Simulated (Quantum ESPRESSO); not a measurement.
# Energy-loss spectra of Li2O at finite momentum, part 2 of 2

What would EELS show for Li2O at finite q?

Quantum ESPRESSO 7.5; DFT, PBE, plane waves with norm-conserving potentials (PseudoDojo), scalar-relativistic, Liouville-Lanczos linear response at finite momentum transfer.

So far. Step 2 (Ground state): There is a gap, 5.02 eV on this mesh (points off the mesh can give less).

**4. Loss function, TDDFT (continued)**

|q| = 0.30 Å⁻¹. The momentum lies along (1.00, 0.00, 0.00); sum at mesh points, not converged in k. Table of loss function −Im 1/ε(q,E), q = 0.30 Å⁻¹ by energy loss; read off at these points:

energy loss (eV), loss function −Im 1/ε(q,E), q = 0.30 Å⁻¹ and a bar:
```
      0.0       0.00 
      1.0       0.00 
      2.0       0.00 
      3.0       0.00 
      4.0       0.01 
      5.0       0.01 
      6.0       0.05 #
      7.0       0.12 ###
      8.0       0.15 ###
      9.0       0.17 ###
     10.0       0.19 ####
     11.0       0.22 #####
     12.0       0.27 ######
     13.0       0.35 #######
     14.0       0.46 ##########
     15.0       0.65 ##############
     16.0       0.94 ####################
     17.0       1.29 ###########################
     18.0       1.44 ##############################
     19.0       1.24 ##########################
     20.0       0.94 ####################
     21.0       0.70 ###############
     22.0       0.55 ############
     23.0       0.47 ##########
     24.0       0.44 #########
     25.0       0.44 #########
     26.0       0.48 ##########
     27.0       0.55 ###########
     28.0       0.63 #############
     29.0       0.67 ##############
     29.2       0.68 ##############
     30.0       0.65 #############
     31.0       0.55 ############
     32.0       0.45 #########
     33.0       0.36 #######
     34.0       0.30 ######
     35.0       0.25 #####
     36.0       0.22 #####
     37.0       0.20 ####
     38.0       0.19 ####
     39.0       0.18 ####
     40.0       0.17 ####
```

The most distinct maxima of the loss function −Im 1/ε(q,E), q = 0.30 Å⁻¹ lie at 17.9 and 29.2 eV, the highest at 17.9 eV.

**5. Loss function, RPA**

Input file eels.in:

```
&lr_input
  prefix = 'x'
  outdir = './tmp'
  restart = .false.
/
&lr_control
  calculator = 'lanczos'
  itermax = 300
  q1 = 0.15564
  q2 = 0.0
  q3 = 0.0
  approximation = 'RPA_with_CLFE'
  pseudo_hermitian = .true.
/
```

Input file spectrum.in:

```
&lr_input
  prefix = 'x'
  outdir = './tmp'
  eels = .true.
  itermax0 = 300
  itermax = 20000
  extrapolation = 'osc'
  epsil = 0.02205
  units = 1
  start = 0.0
  end = 40
  increment = 0.08
/
```

The run is started by

```console
$ mpirun -n 4 turbo_eels.x -nk 4 -in eels.in
$ turbo_spectrum.x -in spectrum.in
```

What it wrote:

```text
[banner, memory and clock lines left out]

     IMPORTANT: XC functional enforced from input :
     Exchange-correlation= PBE
                           (   1   4   3   4   0   0   0)
     Any further DFT definition will be discarded

     G-vector sticks info

     I. Timrov, N. Vast, R. Gebauer, and S. Baroni,
     Electron energy loss and inelastic x-ray scattering cross sections
     from time-dependent density-functional perturbation theory
     Phys. Rev. B 88, 064301 (2013); ibid. 91, 139901 (2015).

     I. Timrov, N. Vast, R. Gebauer, and S. Baroni,
[...]
Lanczos iteration:    299
     alpha(00000299)=  0.000000
     beta (00000299)= 46.054840
     gamma(00000299)= 46.054840
     z1=       1  0.000000000000000E+00  0.000000000000000E+00

     Lanczos iteration:    300
     alpha(00000300)=  0.000000
     beta (00000300)= 46.451049
     gamma(00000300)= 46.451049
     z1=       1 -0.403910334773558E-02 -0.531279690166697E-14
     End of Lanczos iterations

     Finished linear response calculation...

                                        0.00s GPU  (     150 calls)
                                        0.00s GPU  (    3750 calls)

     US routines

     EELS routines
                                        0.00s GPU  (     150 calls)
```

Run time: 1.8 min. Hardware: 4 MPI ranks of Arm Neoverse V1, shared host; peak memory 0.12 GiB; 7.2 min of CPU time.

Numbers from this step:

```
f-sum rule violated by                                    : 65.57 %
centre of weight of the strongest loss peak in the window : 18.07 eV
```

|q| = 0.30 Å⁻¹. The momentum lies along (1.00, 0.00, 0.00); sum at mesh points, not converged in k. The loss function −Im 1/ε(q,E), q = 0.30 Å⁻¹ by energy loss; read off at these points:

energy loss (eV), loss function −Im 1/ε(q,E), q = 0.30 Å⁻¹ and a bar:
```
        0       0.00 
        1       0.00 
        2       0.00 
        3       0.00 
        4       0.01 
        5       0.01 
        6       0.04 #
        7       0.11 ##
        8       0.14 ###
        9       0.16 ####
       10       0.18 ####
       11       0.22 #####
       12       0.26 ######
       13       0.33 #######
       14       0.44 ##########
       15       0.61 #############
       16       0.87 ###################
       17       1.20 ##########################
       18       1.38 ##############################
       19       1.22 ###########################
       20       0.92 ####################
       21       0.67 ###############
       22       0.52 ###########
       23       0.43 #########
       24       0.39 ########
       25       0.38 ########
       26       0.40 #########
       27       0.45 ##########
       28       0.52 ###########
       29       0.60 #############
       30       0.63 ##############
       31       0.59 #############
       32       0.51 ###########
       33       0.41 #########
       34       0.34 #######
       35       0.28 ######
       36       0.25 #####
       37       0.22 #####
       38       0.21 ####
       39       0.19 ####
       40       0.19 ####
```

The centre of weight of the strongest loss peak goes from 18.0 to 18.1 eV, at about the same cost.

**6. What came out**

```
centre of weight of the strongest loss peak in the window (loss function, TDDFT, q = 0.30 per Å) : 18.0 eV
centre of weight of the strongest loss peak in the window (loss function, RPA, q = 0.30 per Å)   : 18.1 eV
```

The centre of weight of the loss peak changes by under 1 % in “loss function, RPA”. At q = 0.30 Å⁻¹ the loss function has distinct maxima near 17.9 eV and 29.2 eV. Heights and fine structure depend on the k-mesh and the broadening typed, and on the length of the Lanczos chain. The window ends at 40 eV, and stronger loss can lie above it. Excitons are missing, and the PBE gap shifts the onset of loss.

[Machine, clock, banner and «Message from routine» lines are left out of the logs.]

[Logs are printed without paths, hosts, clocks, repeated set-up lines and the standing remarks that a program may print on its own settings, such as how far it seeks lower states.]

[Hosts, paths, dates, database ids (printed as entryN), source tags and the programs' standing remarks are cut or masked in the printed files.]
